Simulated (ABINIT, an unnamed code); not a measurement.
# A GW chain in ABINIT: Cu2O (Cuprite), part 2 of 3

How does a plane-wave GW calculation on Cu2O (Cuprite) run from the first input to the gap?

ABINIT 10.8.3; LDA and many-body steps on it, plane waves. Known limits of the many-body steps: not at the basis limit; d shell near the gap, gap tends to lie low; coarse k mesh.

So far. Step 2 (Ground state): The gap is direct, at Γ.

The database entry behind the starting cell differs from later determinations by our own check (0.1 to 0.3 % short, probably kX units), so it need not match the best structure at ambient conditions.

## (3) Bands along the symmetry lines

Level of this step: DFT, LDA, plane waves, norm-conserving pseudopotentials (ABINIT).

The cheap functional maps the bands first; the places of the edges decide which points the dearer methods must see.

Contents of run.abi:

```
acell 3*1.0 Angstrom
rprim 
  4.260000000000 0.000000000000 0.000000000000
  0.000000000000 4.260000000000 0.000000000000
  0.000000000000 0.000000000000 4.260000000000
ntypat 2
znucl 29 8
natom 6
typat 1 1 1 1 2 2
xred 
  0.250000000000 0.250000000000 0.250000000000
  0.250000000000 0.750000000000 0.750000000000
  0.750000000000 0.750000000000 0.250000000000
  0.750000000000 0.250000000000 0.750000000000
  0.000000000000 0.000000000000 0.000000000000
  0.500000000000 0.500000000000 0.500000000000
pp_dirpath "pseudos"
pseudos "Cu.upf, O.upf"
ecut 38
iscf -2
irdden 1
kptopt 0
nkpt 50
kpt 
  0.00000000 0.00000000 0.00000000
  0.00000000 0.06250000 0.00000000
  0.00000000 0.12500000 0.00000000
  0.00000000 0.18750000 0.00000000
  0.00000000 0.25000000 0.00000000
  0.00000000 0.31250000 0.00000000
  0.00000000 0.37500000 0.00000000
  0.00000000 0.43750000 0.00000000
  0.00000000 0.50000000 0.00000000
  0.06250000 0.50000000 0.00000000
  0.12500000 0.50000000 0.00000000
  0.18750000 0.50000000 0.00000000
  0.25000000 0.50000000 0.00000000
  0.31250000 0.50000000 0.00000000
  0.37500000 0.50000000 0.00000000
  0.43750000 0.50000000 0.00000000
  0.50000000 0.50000000 0.00000000
  0.43750000 0.43750000 0.00000000
  0.37500000 0.37500000 0.00000000
  0.31250000 0.31250000 0.00000000
  0.25000000 0.25000000 0.00000000
  0.18750000 0.18750000 0.00000000
  0.12500000 0.12500000 0.00000000
  0.06250000 0.06250000 0.00000000
  0.00000000 0.00000000 0.00000000
  0.06250000 0.06250000 0.06250000
  0.12500000 0.12500000 0.12500000
  0.18750000 0.18750000 0.18750000
  0.25000000 0.25000000 0.25000000
  0.31250000 0.31250000 0.31250000
  0.37500000 0.37500000 0.37500000
  0.43750000 0.43750000 0.43750000
  0.50000000 0.50000000 0.50000000
  0.43750000 0.50000000 0.43750000
  0.37500000 0.50000000 0.37500000
  0.31250000 0.50000000 0.31250000
  0.25000000 0.50000000 0.25000000
  0.18750000 0.50000000 0.18750000
  0.12500000 0.50000000 0.12500000
  0.06250000 0.50000000 0.06250000
  0.00000000 0.50000000 0.00000000
  0.50000000 0.50000000 0.50000000
  0.50000000 0.50000000 0.43750000
  0.50000000 0.50000000 0.37500000
  0.50000000 0.50000000 0.31250000
  0.50000000 0.50000000 0.25000000
  0.50000000 0.50000000 0.18750000
  0.50000000 0.50000000 0.12500000
  0.50000000 0.50000000 0.06250000
  0.50000000 0.50000000 0.00000000
istwfk *1
nband 51
nbdbuf 2
tolwfr 1e-08
nstep 40
prtwf 0
prtvol 0
indata_prefix "in"
outdata_prefix "out"
tmpdata_prefix "tmp"
```

Launch:

```sh
$ OMP_NUM_THREADS=1 mpirun -n 4 abinit run.abi > log
```

Numbers of over 12 decimals in the logs are rounded to 6 here.

Log:

```text
.Version 10.8.3 of ABINIT. v10.8.2 released Aug 2026.

 Symmetries : space group Pn -3 m (#224); Bravais cP (primitive cubic)
[... echo of the input left out ...]
== DATASET  1 ==================================================================
-   mpi_nproc: 4, omp_nthreads: 1 (-1 if OMP is not activated)

--- !DatasetInfo
iteration_state: {dtset: 1, }
dimensions: {natom: 6, nkpt: 50, mband: 51, nsppol: 1, nspinor: 1, nspden: 1, mpw: 5904, }
cutoff_energies: {ecut:  38.0, pawecutdg:  -1.0, }
electrons: {nelect:   8.80000000E+01, charge:   0.00000000E+00, occopt:   1.00000000E+00, tsmear:   1.00000000E-02, }

 Real(R)+Recip(G) space primitive vectors, cartesian coordinates (Bohr,Bohr^-1):
 R(1)=  8.0502333  0.0000000  0.0000000  G(1)=  0.1242200  0.0000000  0.0000000
 R(2)=  0.0000000  8.0502333  0.0000000  G(2)=  0.0000000  0.1242200  0.0000000
 R(3)=  0.0000000  0.0000000  8.0502333  G(3)=  0.0000000  0.0000000  0.1242200
 Unit cell volume ucvol=  5.2170548E+02 bohr^3
 Angles (23,13,12)=  9.00000000E+01  9.00000000E+01  9.00000000E+01 degrees

 getcut: wavevector=  0.0000  0.0000  0.0000  ngfft=  48  48  48
         ecut(hartree)=     38.000   => boxcut(ratio)=   2.14870

--- Pseudopotential description ------------------------------------------------
- Cu Generated using ONCVPSP code by D. R. Hamann
- 29.00000  19.00000  180309                  znucl, zion, pspdat
12 -1012 2 -1 1456                            pspcod,pspxc,lmax,lloc,mmax
     nproj     2     2     2
  pspatm : epsatm=   21.75811831
         --- l  ekb(1:nproj) -->
             0    4.991760   -0.405763
             1   -3.530089   -0.777937
             2   -6.934749   -2.529723
 pspatm: atomic psp has been read  and splines computed

- O Generated using ONCVPSP code by D. R. Hamann
-  8.00000   6.00000  201201                  znucl, zion, pspdat
12 -1012 2 -1 926                             pspcod,pspxc,lmax,lloc,mmax
     nproj     2     2     1
  pspatm : epsatm=    6.27558587
         --- l  ekb(1:nproj) -->
[...]
2   -1.033686
 pspatm: atomic psp has been read  and splines computed

--------------------------------------------------------------------------------

================================================================================
 prteigrs : about to open file out_EIG
 Non-SCF case, kpt    1 (  0.00000  0.00000  0.00000), residuals and eigenvalues=
  6.51E-09  2.56E-09  4.33E-09  7.87E-09  6.00E-09  9.66E-10  2.11E-09  2.99E-09
  2.18E-09  8.44E-09  1.49E-09  3.27E-09  5.10E-09  2.07E-09  3.83E-09  6.37E-09
  3.50E-09  3.86E-09  1.91E-09  4.53E-09  7.05E-09  2.77E-09  2.33E-09  2.61E-09
[...]
-3.8781E+00 -3.8781E+00 -3.8781E+00 -3.8781E+00 -2.3361E+00 -2.3356E+00
 -2.3356E+00 -2.3356E+00 -2.3256E+00 -2.3256E+00 -2.3253E+00 -2.3253E+00
 -2.3253E+00 -2.3252E+00 -2.3252E+00 -2.3252E+00 -5.2083E-01 -4.9142E-01
[...]
Non-SCF case, kpt   50 (  0.50000  0.50000  0.00000), residuals and eigenvalues=
[...]
1.4374E-01  1.4374E-01  1.5761E-01  1.5761E-01  1.6680E-01  1.6680E-01
  1.8579E-01  1.8579E-01  2.7989E-01  2.7989E-01  3.4990E-01  3.4990E-01
[...]
--- !ResultsGS
iteration_state: {dtset: 1, }
comment   : Summary of ground state results
lattice_vectors:
- [  8.0502333,   0.0000000,   0.0000000, ]
- [  0.0000000,   8.0502333,   0.0000000, ]
- [  0.0000000,   0.0000000,   8.0502333, ]
lattice_lengths: [   8.05023,    8.05023,    8.05023, ]
lattice_angles: [ 90.000,  90.000,  90.000, ] # degrees, (23, 13, 12)
lattice_volume:   5.2170548E+02
convergence: {deltae:  0.000E+00, res2:  0.000E+00, residm:  9.976E-09, diffor:  0.000E+00, }
etotal    :  -7.90766487E+02
entropy   :   0.00000000E+00
fermie    :   2.10374733E-01
cartesian_stress_tensor: null
pressure_GPa: null
xred      :
- [  2.5000E-01,   2.5000E-01,   2.5000E-01, Cu]
- [  2.5000E-01,   7.5000E-01,   7.5000E-01, Cu]
- [  7.5000E-01,   7.5000E-01,   2.5000E-01, Cu]
- [  7.5000E-01,   2.5000E-01,   7.5000E-01, Cu]
- [  0.0000E+00,   0.0000E+00,   0.0000E+00,  O]
- [  5.0000E-01,   5.0000E-01,   5.0000E-01,  O]
cartesian_forces: null
force_length_stats: {min: null, max: null, mean: null, }

 Integrated electronic density in atomic spheres:
 ------------------------------------------------
 Atom  Sphere_radius  Integrated_density
[...]
================================================================================

 ----iterations are completed or convergence reached----

 Mean square residual over all n,k,spin=   50.465E-10; max=  99.763E-10
 reduced coordinates (array xred) for    6 atoms
[...]
cartesian coordinates (angstrom) at end:
    1      1.065000     1.065000     1.065000
    2      1.065000     3.195000     3.195000
    3      3.195000     3.195000     1.065000
    4      3.195000     1.065000     3.195000
    5      0.000000     0.000000     0.000000
    6      2.130000     2.130000     2.130000
 length scales=  1.889726125908  1.889726125908  1.889726125908 bohr
              =  1.000000000000  1.000000000000  1.000000000000 angstroms
 prteigrs : about to open file out_EIG
 Eigenvalues (hartree) for nkpt=  50  k points:
 kpt#   1, nband= 51, wtk=  1.00000, kpt=  0.0000  0.0000  0.0000 (reduced coord)
[...]
kpt#   2, nband= 51, wtk=  1.00000, kpt=  0.0000  0.0625  0.0000 (reduced coord)
[...]
kpt#   3, nband= 51, wtk=  1.00000, kpt=  0.0000  0.1250  0.0000 (reduced coord)
[...]
kpt#  49, nband= 51, wtk=  1.00000, kpt=  0.5000  0.5000  0.0625 (reduced coord)
[...]
0.44552    0.44552    0.53060
 kpt#  50, nband= 51, wtk=  1.00000, kpt=  0.5000  0.5000  0.0000 (reduced coord)
[...]
0.13082    0.13082    0.14150    0.14150    0.14374    0.14374    0.15761    0.15761
   0.16680    0.16680    0.18579    0.18579    0.27989    0.27989    0.34990    0.34990
   0.45645    0.45645    0.51596

== END DATASET(S) ==============================================================
================================================================================

 -outvars: echo values of variables after computation  --------
            nband          51
             nkpt          50
          spgroup         224
 [... the other variables as echoed above ...]

 Calculation completed.
```

Hardware: 4 MPI ranks of Arm Neoverse V2, shared host.

Numbers from this step:

* gap: 0.5080 eV
* k of the valence top: 0, 0, 0
* k of the conduction bottom: 0, 0, 0
* least direct gap: 0.5080 eV

The gap is 0.508 eV, as in the run before at this level.

Electronic bands along the path, in eV, zero at the top of the highest filled band:

| point | band 41 | band 42 | band 43 | band 44 | band 45 | band 46 | band 47 | band 48 |
| --- | --- | --- | --- | --- | --- | --- | --- | --- |
| Γ | -1.45 | 0.00 | 0.00 | 0.00 | 0.51 | 1.19 | 1.19 | 7.82 |
| halfway | -1.50 | -1.36 | -0.16 | -0.16 | 1.03 | 2.13 | 2.56 | 6.96 |
| X | -1.17 | -1.17 | -0.42 | -0.42 | 2.23 | 2.23 | 4.21 | 4.21 |
| halfway | -1.22 | -1.22 | -0.56 | -0.56 | 2.21 | 2.21 | 3.87 | 3.87 |
| M | -1.19 | -1.19 | -0.67 | -0.67 | 1.89 | 1.89 | 3.80 | 3.80 |
| halfway | -1.46 | -1.21 | -0.57 | -0.30 | 1.44 | 2.51 | 3.13 | 5.35 |
| Γ | -1.45 | 0.00 | 0.00 | 0.00 | 0.51 | 1.19 | 1.19 | 7.82 |
| halfway | -1.47 | -0.84 | -0.84 | -0.50 | 1.83 | 3.12 | 3.12 | 4.57 |
| R | -1.05 | -0.54 | -0.54 | -0.54 | 2.40 | 2.40 | 2.40 | 4.81 |
| halfway | -1.23 | -1.07 | -0.73 | -0.57 | 2.28 | 2.86 | 3.05 | 4.44 |
| X | -1.17 | -1.17 | -0.42 | -0.42 | 2.23 | 2.23 | 4.21 | 4.21 |
| jump to R | -1.05 | -0.54 | -0.54 | -0.54 | 2.40 | 2.40 | 2.40 | 4.81 |
| halfway | -0.93 | -0.93 | -0.91 | -0.58 | 1.74 | 3.25 | 3.25 | 3.45 |
| M | -1.19 | -1.19 | -0.67 | -0.67 | 1.89 | 1.89 | 3.80 | 3.80 |

## (4) Empty states on the mesh, 4×4×4 mesh, 276 bands

The sums over transitions need many empty states on a uniform mesh; this step solves for them.

Contents of run.abi:

```
acell 3*1.0 Angstrom
rprim 
  4.260000000000 0.000000000000 0.000000000000
  0.000000000000 4.260000000000 0.000000000000
  0.000000000000 0.000000000000 4.260000000000
ntypat 2
znucl 29 8
natom 6
typat 1 1 1 1 2 2
xred 
  0.250000000000 0.250000000000 0.250000000000
  0.250000000000 0.750000000000 0.750000000000
  0.750000000000 0.750000000000 0.250000000000
  0.750000000000 0.250000000000 0.750000000000
  0.000000000000 0.000000000000 0.000000000000
  0.500000000000 0.500000000000 0.500000000000
pp_dirpath "pseudos"
pseudos "Cu.upf, O.upf"
ecut 38
ngkpt 4 4 4
nshiftk 1
shiftk 0 0 0
kptopt 1
chksymbreak 0
iscf -2
irdden 1
istwfk *1
nband 276
nbdbuf 24
tolwfr 1e-09
nstep 60
prtvol 0
indata_prefix "in"
outdata_prefix "out"
tmpdata_prefix "tmp"
```

Log:

```text
.Version 10.8.3 of ABINIT. v10.8.2 released Aug 2026.

 Symmetries : space group Pn -3 m (#224); Bravais cP (primitive cubic)
[... echo of the input left out ...]
== DATASET  1 ==================================================================
-   mpi_nproc: 4, omp_nthreads: 1 (-1 if OMP is not activated)

--- !DatasetInfo
iteration_state: {dtset: 1, }
dimensions: {natom: 6, nkpt: 10, mband: 276, nsppol: 1, nspinor: 1, nspden: 1, mpw: 5904, }
cutoff_energies: {ecut:  38.0, pawecutdg:  -1.0, }
electrons: {nelect:   8.80000000E+01, charge:   0.00000000E+00, occopt:   1.00000000E+00, tsmear:   1.00000000E-02, }

 Real(R)+Recip(G) space primitive vectors, cartesian coordinates (Bohr,Bohr^-1):
 R(1)=  8.0502333  0.0000000  0.0000000  G(1)=  0.1242200  0.0000000  0.0000000
 R(2)=  0.0000000  8.0502333  0.0000000  G(2)=  0.0000000  0.1242200  0.0000000
 R(3)=  0.0000000  0.0000000  8.0502333  G(3)=  0.0000000  0.0000000  0.1242200
 Unit cell volume ucvol=  5.2170548E+02 bohr^3
 Angles (23,13,12)=  9.00000000E+01  9.00000000E+01  9.00000000E+01 degrees

 getcut: wavevector=  0.0000  0.0000  0.0000  ngfft=  48  48  48
         ecut(hartree)=     38.000   => boxcut(ratio)=   2.14870

--- Pseudopotential description ------------------------------------------------
- Cu Generated using ONCVPSP code by D. R. Hamann
- 29.00000  19.00000  180309                  znucl, zion, pspdat
12 -1012 2 -1 1456                            pspcod,pspxc,lmax,lloc,mmax
     nproj     2     2     2
  pspatm : epsatm=   21.75811831
         --- l  ekb(1:nproj) -->
             0    4.991760   -0.405763
             1   -3.530089   -0.777937
             2   -6.934749   -2.529723
 pspatm: atomic psp has been read  and splines computed

- O Generated using ONCVPSP code by D. R. Hamann
-  8.00000   6.00000  201201                  znucl, zion, pspdat
12 -1012 2 -1 926                             pspcod,pspxc,lmax,lloc,mmax
     nproj     2     2     1
  pspatm : epsatm=    6.27558587
         --- l  ekb(1:nproj) -->
[...]
2   -1.033686
 pspatm: atomic psp has been read  and splines computed

--------------------------------------------------------------------------------

================================================================================
 prteigrs : about to open file out_EIG
 Non-SCF case, kpt    1 (  0.00000  0.00000  0.00000), residuals and eigenvalues=
  2.16E-10  1.43E-10  2.13E-10  2.45E-10  3.61E-10  2.37E-10  2.78E-10  3.89E-10
  3.75E-10  5.74E-10  3.28E-10  3.95E-10  5.49E-10  2.87E-10  3.05E-10  4.43E-10
  4.71E-10  6.85E-10  7.55E-11  1.10E-10  2.48E-10  7.06E-11  1.05E-10  1.19E-10
[...]
1.54E-04  6.30E-04  2.29E-04  5.91E-04
 -3.8781E+00 -3.8781E+00 -3.8781E+00 -3.8781E+00 -2.3361E+00 -2.3356E+00
 -2.3356E+00 -2.3356E+00 -2.3256E+00 -2.3256E+00 -2.3253E+00 -2.3253E+00
 -2.3253E+00 -2.3252E+00 -2.3252E+00 -2.3252E+00 -5.2083E-01 -4.9142E-01
[...]
4.1004E+00  4.1437E+00  4.1784E+00  4.1800E+00  4.1804E+00  4.1852E+00
  4.1856E+00  4.1875E+00  4.2150E+00  4.2186E+00  4.2226E+00  4.2275E+00
 prteigrs : prtvol=0 or 1, do not print more k-points.

--- !ResultsGS
iteration_state: {dtset: 1, }
comment   : Summary of ground state results
lattice_vectors:
- [  8.0502333,   0.0000000,   0.0000000, ]
- [  0.0000000,   8.0502333,   0.0000000, ]
- [  0.0000000,   0.0000000,   8.0502333, ]
lattice_lengths: [   8.05023,    8.05023,    8.05023, ]
lattice_angles: [ 90.000,  90.000,  90.000, ] # degrees, (23, 13, 12)
lattice_volume:   5.2170548E+02
convergence: {deltae:  0.000E+00, res2:  0.000E+00, residm:  9.986E-10, diffor:  0.000E+00, }
etotal    :  -7.90766487E+02
entropy   :   0.00000000E+00
fermie    :   2.10374733E-01
cartesian_stress_tensor: null
pressure_GPa: null
xred      :
- [  2.5000E-01,   2.5000E-01,   2.5000E-01, Cu]
- [  2.5000E-01,   7.5000E-01,   7.5000E-01, Cu]
- [  7.5000E-01,   7.5000E-01,   2.5000E-01, Cu]
- [  7.5000E-01,   2.5000E-01,   7.5000E-01, Cu]
- [  0.0000E+00,   0.0000E+00,   0.0000E+00,  O]
- [  5.0000E-01,   5.0000E-01,   5.0000E-01,  O]
cartesian_forces: null
force_length_stats: {min: null, max: null, mean: null, }

 Integrated electronic density in atomic spheres:
 ------------------------------------------------
 Atom  Sphere_radius  Integrated_density
[...]
================================================================================

 ----iterations are completed or convergence reached----

 Mean square residual over all n,k,spin=   35.212E-11; max=  99.860E-11
 reduced coordinates (array xred) for    6 atoms
[...]
0.000000000000      0.000000000000      0.000000000000
       0.500000000000      0.500000000000      0.500000000000

 cartesian coordinates (angstrom) at end:
    1      1.065000     1.065000     1.065000
    2      1.065000     3.195000     3.195000
[...]
6      2.130000     2.130000     2.130000
 length scales=  1.889726125908  1.889726125908  1.889726125908 bohr
              =  1.000000000000  1.000000000000  1.000000000000 angstroms
 prteigrs : about to open file out_EIG
 Eigenvalues (hartree) for nkpt=  10  k points:
 kpt#   1, nband=276, wtk=  0.01563, kpt=  0.0000  0.0000  0.0000 (reduced coord)
[...]
4.06125    4.06125    4.06125    4.07980    4.07980    4.07980    4.10036    4.10036
   4.10036    4.14367    4.17839    4.17996    4.18038    4.18519    4.18562    4.18752
   4.21497    4.21855    4.22255    4.22755
 prteigrs : prtvol=0 or 1, do not print more k-points.

== END DATASET(S) ==============================================================
================================================================================

 -outvars: echo values of variables after computation  --------
            nband         276
             nkpt          10
          spgroup         224
 [... the other variables as echoed above ...]

 Calculation completed.
```

This step gave:

```yaml
gap: 0.5080 eV
k_of_the_valence_top: 0, 0, 0
k_of_the_conduction_bottom: 0, 0, 0
least_direct_gap: 0.5080 eV
k_points_computed: 10
lowest_point_of_the_top_converged_band_above_the_valence_top: 102.2843 eV
```

On this mesh the gap is 0.508 eV.

## (5) Screening, 4×4×4 mesh, 252 bands, screening to 174.2 eV

The RPA dielectric matrix is built and inverted for each q.

This step: RPA screening on LDA, plane waves, norm-conserving pseudopotentials.

Changes to run.abi since step 4:

```diff
@@ -24,10 +24,11 @@
 chksymbreak 0
-iscf -2
-irdden 1
 istwfk *1
-nband 276
-nbdbuf 24
-tolwfr 1e-09
-nstep 60
-prtvol 0
+occopt 1
+irdwfk 1
+optdriver 3
+nband 252
+ecuteps 6.4
+inclvkb 2
+awtr 1
+symchi 1
 indata_prefix "in"
```

Log:

```text
.Version 10.8.3 of ABINIT. v10.8.2 released Aug 2026.

 Symmetries : space group Pn -3 m (#224); Bravais cP (primitive cubic)
[... echo of the input left out ...]
== DATASET  1 ==================================================================
-   mpi_nproc: 4, omp_nthreads: 1 (-1 if OMP is not activated)

--- !DatasetInfo
iteration_state: {dtset: 1, }
dimensions: {natom: 6, nkpt: 10, mband: 252, nsppol: 1, nspinor: 1, nspden: 1, mpw: 5904, }
cutoff_energies: {ecut:  38.0, pawecutdg:  -1.0, }
electrons: {nelect:   8.80000000E+01, charge:   0.00000000E+00, occopt:   1.00000000E+00, tsmear:   1.00000000E-02, }

 SCREENING: Calculation of the susceptibility and dielectric matrices

 Based on a program developped by R.W. Godby, V. Olevano, G. Onida, and L. Reining.
 Incorporated in ABINIT by V. Olevano, G.-M. Rignanese, and M. Torrent.
.Using double precision arithmetic ; gwpc =  8

[... cell and pseudopotentials left out ...]
--------------------------------------------------------------------------------

 ==== K-mesh for the wavefunctions ====
 Number of points in the irreducible wedge :    10
[... list of points left out ...]
 Together with 48 symmetry operations and time-reversal symmetry
 yields    64 points in the full Brillouin Zone.

 ==== Q-mesh for the screening function ====
 Number of points in the irreducible wedge :    10
[... list of points left out ...]
 Together with 48 symmetry operations and time-reversal symmetry
 yields    64 points in the full Brillouin Zone.

 setmesh: FFT mesh size selected  =    32x   32x   32
          total number of points  =        32768

 vcoul_init : cutoff-mode = AUXILIARY_FUNCTION
 q-points for optical limit:   1
     1)      0.000010    0.000020    0.000030

- screening: taking advantage of time-reversal symmetry
- Maximum band index for partially occupied states nbvw = 44
- Remaining bands to be divided among processors   nbcw = 208
- Number of bands treated by each node ~52

 Number of electrons calculated from density =   88.0000; Expected =   88.0000
 average of density, n =  0.168678
 r_s =    1.1228
 omega_plasma =   39.6172 [eV]

 calculating chi0 at frequencies [eV] :
  1    0.000000E+00    0.000000E+00
  2    0.000000E+00    3.961724E+01

--------------------------------------------------------------------------------
  q-point number  1        q = ( 0.000000, 0.000000, 0.000000) [r.l.u.]
--------------------------------------------------------------------------------
[... chi0 elements left out ...]
 For q-point:  0.000010 0.000020 0.000030
  dielectric constant =  11.3937
  dielectric constant without local fields =  12.1007

  Average fulfillment of the sum rule on Im[epsilon] for q-point    1 :     48.50  [%]
[... wings left out ...]
  q-point number  2        q = ( 0.250000, 0.000000, 0.000000) [r.l.u.]
--------------------------------------------------------------------------------
[... chi0 elements left out ...]
  Average fulfillment of the sum rule on Im[epsilon] for q-point    2 :     56.08  [%]

 [... 8 further q-points ...]
```

This step gave:

- ε∞ with local fields, on this mesh, along the program's q direction: 11.39
- the same without local fields: 12.10
- plasma frequency: 39.62 eV
- plane waves in the screening matrix: 437

Local fields lower ε∞ by 6 %.

[end of part 2 of 3]

[Paths, hosts, dates, memory and timing lines, banners, echoed tables and standing remarks are left out of the program output.]

[Logs are printed without paths, hosts, clocks, repeated set-up lines and the standing remarks that a program may print on its own settings, such as how far it seeks lower states.]

[Runs of the session that timed out or met a known fault of the program may be left out.]

[Hosts, paths, dates, database ids (printed as entryN), source tags and the programs' standing remarks are cut or masked in the printed files.]

[G0W0 gaps are taken among the corrected bands and points alone; a level outside them can change the order at an edge.]

[Where the unnamed code stands beside ABINIT at settings called matched, ABINIT's density can come from a denser mesh and the files from another edition; pairs whose starting gaps differed by over 0.03 eV were left out, so agreement reads better than it is.]
